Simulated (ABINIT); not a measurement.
# MgO (Fm-3m): a self-consistent loop beyond G0W0, cycle by cycle, part 2 of 4

How far does self-consistency move the gap of MgO (Fm-3m)?

ABINIT 10.8.3; LDA and many-body steps on it, plane waves. Known limits of the many-body steps: not at the basis limit.

So far. Step 4 (G0W0): The gap on the mesh goes from 4.82 eV to 7.51 eV, a correction of +2.69 eV. Step 5 (QSGW, cycle 1): Against G0W0 in ABINIT (6×6×6 mesh, 77 bands, screening to 264 eV, Godby-Needs plasmon pole), the gap moves by +0.561 eV.

## Step 6: Screening, 6×6×6 mesh, 77 bands, screening to 264 eV

This step: RPA screening on LDA, plane waves, norm-conserving pseudopotentials.

Input file run.abi:

```
acell 3*1.0 Angstrom
rprim 
  -0.000000000000 2.097001392700 2.097001392700
  2.097001392700 -0.000000000000 2.097001392700
  2.097001392700 2.097001392700 -0.000000000000
ntypat 2
znucl 12 8
natom 2
typat 1 2
xred 
  0.000000000000 0.000000000000 0.000000000000
  0.500000000000 0.500000000000 0.500000000000
pp_dirpath "pseudos"
pseudos "Mg.upf, O.upf"
ecut 38
ngkpt 6 6 6
nshiftk 1
shiftk 0 0 0
kptopt 1
chksymbreak 0
istwfk *1
occopt 1
irdwfk 1
optdriver 3
nband 77
ecuteps 9.7
inclvkb 2
awtr 1
symchi 1
gwcalctyp 28
mbpt_sciss 3.709 eV
nqptdm 1
qptdm 
  0 0 0
indata_prefix "in"
outdata_prefix "out"
tmpdata_prefix "tmp"
```

The run is started by

```console
> OMP_NUM_THREADS=1 mpirun -n 4 abinit run.abi > log
```

Log:

```text
.Version 10.8.3 of ABINIT. v10.8.2 released Aug 2026.

 Symmetries : space group Fm -3 m (#225); Bravais cF (face-center cubic)
[... echo of the input left out ...]
== DATASET  1 ==================================================================
-   mpi_nproc: 4, omp_nthreads: 1 (-1 if OMP is not activated)

--- !DatasetInfo
iteration_state: {dtset: 1, }
dimensions: {natom: 2, nkpt: 16, mband: 77, nsppol: 1, nspinor: 1, nspden: 1, mpw: 1411, }
cutoff_energies: {ecut:  38.0, pawecutdg:  -1.0, }
electrons: {nelect:   1.60000000E+01, charge:   0.00000000E+00, occopt:   1.00000000E+00, tsmear:   1.00000000E-02, }

 SCREENING: Calculation of the susceptibility and dielectric matrices

 Based on a program developped by R.W. Godby, V. Olevano, G. Onida, and L. Reining.
 Incorporated in ABINIT by V. Olevano, G.-M. Rignanese, and M. Torrent.
.Using double precision arithmetic ; gwpc =  8

[... cell and pseudopotentials left out ...]
--------------------------------------------------------------------------------

 ==== K-mesh for the wavefunctions ====
 Number of points in the irreducible wedge :    16
[... list of points left out ...]
 Together with 48 symmetry operations and time-reversal symmetry
 yields   216 points in the full Brillouin Zone.

 ==== Q-mesh for the screening function ====
 Number of points in the irreducible wedge :    16
[... list of points left out ...]
 Together with 48 symmetry operations and time-reversal symmetry
 yields   216 points in the full Brillouin Zone.

 setmesh: FFT mesh size selected  =    24x   24x   24
          total number of points  =        13824

 vcoul_init : cutoff-mode = AUXILIARY_FUNCTION
 q-points for optical limit:   1
     1)      0.000010    0.000020    0.000030

 Dielectric matrix will be calculated only for some
 selected q points provided by the user through the input variables
 nqptdm and qptdm

- screening: taking advantage of time-reversal symmetry
- Maximum band index for partially occupied states nbvw = 8
- Remaining bands to be divided among processors   nbcw = 69
- Number of bands treated by each node ~17

 rdqps: reading QP wavefunctions of the previous step
        looking for file in_QPS
 file not found, 1st iteration initialized with KS eigenelements

 screening : performing a first self-consistency
 update of the energies in W by a scissor operator
 applying a scissor operator of [eV] :   3.709

 Number of electrons calculated from density =   16.0000; Expected =   16.0000
 average of density, n =  0.128557
 r_s =    1.2291
 omega_plasma =   34.5863 [eV]

 calculating chi0 at frequencies [eV] :
  1    0.000000E+00    0.000000E+00
  2    0.000000E+00    3.458631E+01

--------------------------------------------------------------------------------
  q-point number  1        q = ( 0.000000, 0.000000, 0.000000) [r.l.u.]
--------------------------------------------------------------------------------
[... chi0 elements left out ...]
 For q-point:  0.000010 0.000020 0.000030
  dielectric constant =   2.6015
  dielectric constant without local fields =   2.7509

  Average fulfillment of the sum rule on Im[epsilon] for q-point    1 :     68.65  [%]
[... wings left out ...]
== END DATASET(S) ==============================================================
================================================================================

 -outvars: echo values of variables after computation  --------
           etotal      0.0000000000E+00
            nband          77
             nkpt          16
          spgroup         225
 [... the other variables as echoed above ...]

 Calculation completed.
```

It took 3.8 s on 4 MPI ranks of Arm Neoverse V1, shared host; peak memory 0.59 GiB.

This step gave:

```
ε∞ with local fields, on this mesh, along the program's q direction : 2.602
the same without local fields                                       : 2.751
plasma frequency                                                    : 34.59 eV
plane waves in the screening matrix                                 : 169
```

This screening uses the functional's bands under a rigid shift, the mean opening of the cycle before.

## Step 7: Screening, 6×6×6 mesh, 77 bands, screening to 264 eV

This step: RPA screening on LDA from quasiparticle energies and orbitals, plane waves, norm-conserving pseudopotentials.

Changes to run.abi since step 6:

```diff
@@ -29,7 +29,21 @@
 symchi 1
+irdqps 1
 gwcalctyp 28
-mbpt_sciss 3.709 eV
-nqptdm 1
+nqptdm 15
 qptdm 
-  0 0 0
+  0.1666666667 0.0000000000 0.0000000000
+  0.3333333333 0.0000000000 0.0000000000
+  0.5000000000 0.0000000000 0.0000000000
+  0.1666666667 0.1666666667 0.0000000000
+  0.3333333333 0.1666666667 0.0000000000
+  0.5000000000 0.1666666667 0.0000000000
+  -0.3333333333 0.1666666667 0.0000000000
+  -0.1666666667 0.1666666667 0.0000000000
+  0.3333333333 0.3333333333 0.0000000000
+  0.5000000000 0.3333333333 0.0000000000
+  -0.3333333333 0.3333333333 0.0000000000
+  0.5000000000 0.5000000000 0.0000000000
+  0.5000000000 0.3333333333 0.1666666667
+  -0.3333333333 0.3333333333 0.1666666667
+  -0.3333333333 0.5000000000 0.1666666667
 indata_prefix "in"
```

Input file mrgscr.stdin:

```
2
merged
q0_SCR
out_SCR
1
```

The run is started by

```console
> OMP_NUM_THREADS=1 mpirun -n 4 abinit run.abi > log; mrgscr < mrgscr.stdin
```

Log:

```text
.Version 10.8.3 of ABINIT. v10.8.2 released Aug 2026.

 Symmetries : space group Fm -3 m (#225); Bravais cF (face-center cubic)
[... echo of the input left out ...]
== DATASET  1 ==================================================================
-   mpi_nproc: 4, omp_nthreads: 1 (-1 if OMP is not activated)

--- !DatasetInfo
iteration_state: {dtset: 1, }
dimensions: {natom: 2, nkpt: 16, mband: 77, nsppol: 1, nspinor: 1, nspden: 1, mpw: 1411, }
cutoff_energies: {ecut:  38.0, pawecutdg:  -1.0, }
[...]
q-point number  1        q = ( 0.166667, 0.000000, 0.000000) [r.l.u.]
--------------------------------------------------------------------------------
[... chi0 elements left out ...]
  Average fulfillment of the sum rule on Im[epsilon] for q-point    2 :     91.61  [%]

--------------------------------------------------------------------------------
  q-point number  2        q = ( 0.333333, 0.000000, 0.000000) [r.l.u.]
--------------------------------------------------------------------------------
[... chi0 elements left out ...]
  Average fulfillment of the sum rule on Im[epsilon] for q-point    3 :     83.26  [%]

 [... 13 further q-points ...]
```

Run time: 62 s. Hardware: 4 MPI ranks; peak memory 0.69 GiB; 4.1 min of CPU time.

Numbers from this step:

| Item | Value |
| --- | --- |
| plasma frequency | 34.59 eV |
| plane waves in the screening matrix | 169 |

This screening reads the quasiparticle levels of the cycle before.

## Step 8: QSGW, cycle 2

The corrected levels of the last cycle go back in.

This step: QSGW on LDA, plane waves, norm-conserving pseudopotentials.

Changes to run.abi since step 7:

```diff
@@ -23,12 +23,10 @@
 irdwfk 1
-optdriver 3
+optdriver 4
 nband 77
-ecuteps 9.7
-inclvkb 2
-awtr 1
-symchi 1
-irdqps 1
 gwcalctyp 28
-nqptdm 15
-qptdm 
+ecutsigx 38
+symsigma 0
+nkptgw 16
+kptgw 
+  0.0000000000 0.0000000000 0.0000000000
   0.1666666667 0.0000000000 0.0000000000
@@ -48,2 +46,24 @@
   -0.3333333333 0.5000000000 0.1666666667
+bdgw 
+  1 15
+  1 15
+  1 15
+  1 15
+  1 15
+  1 15
+  1 15
+  1 15
+  1 15
+  1 15
+  1 15
+  1 15
+  1 15
+  1 15
+  1 15
+  1 15
+ecuteps 9.7
+irdscr 1
+ppmodel 1
+irdqps 1
+rhoqpmix 0.3
 indata_prefix "in"
```

The run is started by

```console
> OMP_NUM_THREADS=1 mpirun -n 4 abinit run.abi > log
```

Log:

```text
.Version 10.8.3 of ABINIT. v10.8.2 released Aug 2026.

 Symmetries : space group Fm -3 m (#225); Bravais cF (face-center cubic)
[... echo of the input left out ...]
== DATASET  1 ==================================================================
-   mpi_nproc: 4, omp_nthreads: 1 (-1 if OMP is not activated)

--- !DatasetInfo
iteration_state: {dtset: 1, }
dimensions: {natom: 2, nkpt: 16, mband: 77, nsppol: 1, nspinor: 1, nspden: 1, mpw: 1411, }
cutoff_energies: {ecut:  38.0, pawecutdg:  -1.0, }
[...]
.  kptgw no:  3; Maximum DeltaE = (   6.674   3.934) for band index:  1
[...]
.  kptgw no: 15; Maximum DeltaE = (  10.124   2.539) for band index:  1
.  kptgw no: 16; Maximum DeltaE = (  11.395   2.061) for band index:  1

== END DATASET(S) ==============================================================
================================================================================

 -outvars: echo values of variables after computation  --------
           etotal      0.0000000000E+00
            nband          77
             nkpt          16
          spgroup         225
 [... the other variables as echoed above ...]

 Calculation completed.
```

Run time: 9.9 min. Hardware: 4 MPI ranks; peak memory 1.1 GiB.

Numbers from this step:

- quasiparticle gap on the mesh: 8.75 eV
- gap of the density functional on the mesh: 4.817 eV
- k of the valence top: 0, 0, 0
- k of the conduction bottom: 0, 0, 0
- least direct quasiparticle gap on the computed points: 8.75 eV

Against the cycle before, the gap moves by +0.682 eV.

## Step 9: Screening, 6×6×6 mesh, 77 bands, screening to 264 eV

This step: RPA screening on LDA, plane waves, norm-conserving pseudopotentials.

Input file run.abi:

```
acell 3*1.0 Angstrom
rprim 
  -0.000000000000 2.097001392700 2.097001392700
  2.097001392700 -0.000000000000 2.097001392700
  2.097001392700 2.097001392700 -0.000000000000
ntypat 2
znucl 12 8
natom 2
typat 1 2
xred 
  0.000000000000 0.000000000000 0.000000000000
  0.500000000000 0.500000000000 0.500000000000
pp_dirpath "pseudos"
pseudos "Mg.upf, O.upf"
ecut 38
ngkpt 6 6 6
nshiftk 1
shiftk 0 0 0
kptopt 1
chksymbreak 0
istwfk *1
occopt 1
irdwfk 1
optdriver 3
nband 77
ecuteps 9.7
inclvkb 2
awtr 1
symchi 1
gwcalctyp 28
mbpt_sciss 4.405 eV
nqptdm 1
qptdm 
  0 0 0
indata_prefix "in"
outdata_prefix "out"
tmpdata_prefix "tmp"
```

Log:

```text
.Version 10.8.3 of ABINIT. v10.8.2 released Aug 2026.

 Symmetries : space group Fm -3 m (#225); Bravais cF (face-center cubic)
[... echo of the input left out ...]
== DATASET  1 ==================================================================
-   mpi_nproc: 4, omp_nthreads: 1 (-1 if OMP is not activated)

--- !DatasetInfo
iteration_state: {dtset: 1, }
dimensions: {natom: 2, nkpt: 16, mband: 77, nsppol: 1, nspinor: 1, nspden: 1, mpw: 1411, }
cutoff_energies: {ecut:  38.0, pawecutdg:  -1.0, }
[...]
[... chi0 elements left out ...]
 For q-point:  0.000010 0.000020 0.000030
  dielectric constant =   2.5377
  dielectric constant without local fields =   2.6779

  Average fulfillment of the sum rule on Im[epsilon] for q-point    1 :     69.35  [%]
[... wings left out ...]
== END DATASET(S) ==============================================================
================================================================================

 -outvars: echo values of variables after computation  --------
           etotal      0.0000000000E+00
            nband          77
             nkpt          16
          spgroup         225
 [... the other variables as echoed above ...]

 Calculation completed.
```

Elapsed: 3.6 s, on 4 MPI ranks; peak memory 0.61 GiB.

Numbers from this step:

```yaml
eps_infinity_with_local_fields_on_this_mesh_along_the_program_s_q_direction: 2.538
the_same_without_local_fields: 2.678
plasma_frequency: 34.59 eV
plane_waves_in_the_screening_matrix: 169
```

This screening uses the functional's bands under a rigid shift, the mean opening of the cycle before.

## Step 10: Screening, 6×6×6 mesh, 77 bands, screening to 264 eV

This step: RPA screening on LDA from quasiparticle energies and orbitals, plane waves, norm-conserving pseudopotentials.

Changes to run.abi since step 9:

```diff
@@ -29,7 +29,21 @@
 symchi 1
+irdqps 1
 gwcalctyp 28
-mbpt_sciss 4.405 eV
-nqptdm 1
+nqptdm 15
 qptdm 
-  0 0 0
+  0.1666666667 0.0000000000 0.0000000000
+  0.3333333333 0.0000000000 0.0000000000
+  0.5000000000 0.0000000000 0.0000000000
+  0.1666666667 0.1666666667 0.0000000000
+  0.3333333333 0.1666666667 0.0000000000
+  0.5000000000 0.1666666667 0.0000000000
+  -0.3333333333 0.1666666667 0.0000000000
+  -0.1666666667 0.1666666667 0.0000000000
+  0.3333333333 0.3333333333 0.0000000000
+  0.5000000000 0.3333333333 0.0000000000
+  -0.3333333333 0.3333333333 0.0000000000
+  0.5000000000 0.5000000000 0.0000000000
+  0.5000000000 0.3333333333 0.1666666667
+  -0.3333333333 0.3333333333 0.1666666667
+  -0.3333333333 0.5000000000 0.1666666667
 indata_prefix "in"
```

mrgscr.stdin is that of step 7.

The run is started by

```console
> OMP_NUM_THREADS=1 mpirun -n 4 abinit run.abi > log; mrgscr < mrgscr.stdin
```

Log:

```text
.Version 10.8.3 of ABINIT. v10.8.2 released Aug 2026.

 Symmetries : space group Fm -3 m (#225); Bravais cF (face-center cubic)
[... echo of the input left out ...]
== DATASET  1 ==================================================================
-   mpi_nproc: 4, omp_nthreads: 1 (-1 if OMP is not activated)

--- !DatasetInfo
iteration_state: {dtset: 1, }
dimensions: {natom: 2, nkpt: 16, mband: 77, nsppol: 1, nspinor: 1, nspden: 1, mpw: 1411, }
cutoff_energies: {ecut:  38.0, pawecutdg:  -1.0, }
[...]
q-point number  1        q = ( 0.166667, 0.000000, 0.000000) [r.l.u.]
--------------------------------------------------------------------------------
[... chi0 elements left out ...]
  Average fulfillment of the sum rule on Im[epsilon] for q-point    2 :     92.55  [%]

--------------------------------------------------------------------------------
  q-point number  2        q = ( 0.333333, 0.000000, 0.000000) [r.l.u.]
--------------------------------------------------------------------------------
[... chi0 elements left out ...]
  Average fulfillment of the sum rule on Im[epsilon] for q-point    3 :     83.87  [%]

 [... 13 further q-points ...]
```

The job ended after 57 s (4 MPI ranks; peak memory 0.69 GiB; 3.8 min of CPU time).

This step gave:

| Quantity | Value |
| --- | --- |
| plasma frequency | 34.59 eV |
| plane waves in the screening matrix | 169 |

This screening reads the quasiparticle levels of the cycle before.

## Step 11: QSGW, cycle 3

This step: QSGW on LDA, plane waves, norm-conserving pseudopotentials.

Changes to run.abi since step 10:

```diff
@@ -23,12 +23,10 @@
 irdwfk 1
-optdriver 3
+optdriver 4
 nband 77
-ecuteps 9.7
-inclvkb 2
-awtr 1
-symchi 1
-irdqps 1
 gwcalctyp 28
-nqptdm 15
-qptdm 
+ecutsigx 38
+symsigma 0
+nkptgw 16
+kptgw 
+  0.0000000000 0.0000000000 0.0000000000
   0.1666666667 0.0000000000 0.0000000000
@@ -48,2 +46,24 @@
   -0.3333333333 0.5000000000 0.1666666667
+bdgw 
+  1 15
+  1 15
+  1 15
+  1 15
+  1 15
+  1 15
+  1 15
+  1 15
+  1 15
+  1 15
+  1 15
+  1 15
+  1 15
+  1 15
+  1 15
+  1 15
+ecuteps 9.7
+irdscr 1
+ppmodel 1
+irdqps 1
+rhoqpmix 0.3
 indata_prefix "in"
```

The run is started by

```console
> OMP_NUM_THREADS=1 mpirun -n 4 abinit run.abi > log
```

Log:

```text
.Version 10.8.3 of ABINIT. v10.8.2 released Aug 2026.

 Symmetries : space group Fm -3 m (#225); Bravais cF (face-center cubic)
[... echo of the input left out ...]
== DATASET  1 ==================================================================
-   mpi_nproc: 4, omp_nthreads: 1 (-1 if OMP is not activated)

--- !DatasetInfo
iteration_state: {dtset: 1, }
dimensions: {natom: 2, nkpt: 16, mband: 77, nsppol: 1, nspinor: 1, nspden: 1, mpw: 1411, }
cutoff_energies: {ecut:  38.0, pawecutdg:  -1.0, }
[...]
.  kptgw no:  3; Maximum DeltaE = (  -2.669   0.963) for band index:  1
[...]
.  kptgw no: 15; Maximum DeltaE = (  -9.340  -0.315) for band index:  1
.  kptgw no: 16; Maximum DeltaE = ( -10.728   0.243) for band index:  1

== END DATASET(S) ==============================================================
================================================================================

 -outvars: echo values of variables after computation  --------
           etotal      0.0000000000E+00
            nband          77
             nkpt          16
          spgroup         225
 [... the other variables as echoed above ...]

 Calculation completed.
```

It took 10 min on 4 MPI ranks; peak memory 1.1 GiB.

This step gave:

```
quasiparticle gap on the mesh                         : 8.956 eV
gap of the density functional on the mesh             : 4.817 eV
k of the valence top                                  : 0, 0, 0
k of the conduction bottom                            : 0, 0, 0
least direct quasiparticle gap on the computed points : 8.956 eV
```

Against the cycle before, the gap moves by +0.206 eV.

## Step 12: Screening, 6×6×6 mesh, 77 bands, screening to 264 eV

This step: RPA screening on LDA, plane waves, norm-conserving pseudopotentials.

Input file run.abi:

```
acell 3*1.0 Angstrom
rprim 
  -0.000000000000 2.097001392700 2.097001392700
  2.097001392700 -0.000000000000 2.097001392700
  2.097001392700 2.097001392700 -0.000000000000
ntypat 2
znucl 12 8
natom 2
typat 1 2
xred 
  0.000000000000 0.000000000000 0.000000000000
  0.500000000000 0.500000000000 0.500000000000
pp_dirpath "pseudos"
pseudos "Mg.upf, O.upf"
ecut 38
ngkpt 6 6 6
nshiftk 1
shiftk 0 0 0
kptopt 1
chksymbreak 0
istwfk *1
occopt 1
irdwfk 1
optdriver 3
nband 77
ecuteps 9.7
inclvkb 2
awtr 1
symchi 1
gwcalctyp 28
mbpt_sciss 4.599 eV
nqptdm 1
qptdm 
  0 0 0
indata_prefix "in"
outdata_prefix "out"
tmpdata_prefix "tmp"
```

Log:

```text
.Version 10.8.3 of ABINIT. v10.8.2 released Aug 2026.

 Symmetries : space group Fm -3 m (#225); Bravais cF (face-center cubic)
[... echo of the input left out ...]
== DATASET  1 ==================================================================
-   mpi_nproc: 4, omp_nthreads: 1 (-1 if OMP is not activated)

--- !DatasetInfo
iteration_state: {dtset: 1, }
dimensions: {natom: 2, nkpt: 16, mband: 77, nsppol: 1, nspinor: 1, nspden: 1, mpw: 1411, }
cutoff_energies: {ecut:  38.0, pawecutdg:  -1.0, }
[...]
[... chi0 elements left out ...]
 For q-point:  0.000010 0.000020 0.000030
  dielectric constant =   2.5209
  dielectric constant without local fields =   2.6587

  Average fulfillment of the sum rule on Im[epsilon] for q-point    1 :     69.55  [%]
[... wings left out ...]
== END DATASET(S) ==============================================================
================================================================================

 -outvars: echo values of variables after computation  --------
           etotal      0.0000000000E+00
            nband          77
             nkpt          16
          spgroup         225
 [... the other variables as echoed above ...]

 Calculation completed.
```

It took 4.1 s on 4 MPI ranks; peak memory 0.57 GiB.

This step gave:

| Item | Value |
| --- | --- |
| ε∞ with local fields, on this mesh, along the program's q direction | 2.521 |
| the same without local fields | 2.659 |
| plasma frequency | 34.59 eV |
| plane waves in the screening matrix | 169 |

This screening uses the functional's bands under a rigid shift, the mean opening of the cycle before.

(Continued in part 3 of 4.)

[Paths, hosts, dates, memory and timing lines, banners, echoed tables and standing remarks are left out of the program output.]

[Logs are printed without paths, hosts, clocks, repeated set-up lines and the standing remarks that a program may print on its own settings, such as how far it seeks lower states.]

[Runs of the session that timed out or met a known fault of the program may be left out.]

[Hosts, paths, dates, database ids (printed as entryN), source tags and the programs' standing remarks are cut or masked in the printed files.]

[G0W0 gaps are taken among the corrected bands and points alone; a level outside them can change the order at an edge.]

[Where the unnamed code stands beside ABINIT at settings called matched, ABINIT's density can come from a denser mesh and the files from another edition; pairs whose starting gaps differed by over 0.03 eV were left out, so agreement reads better than it is.]
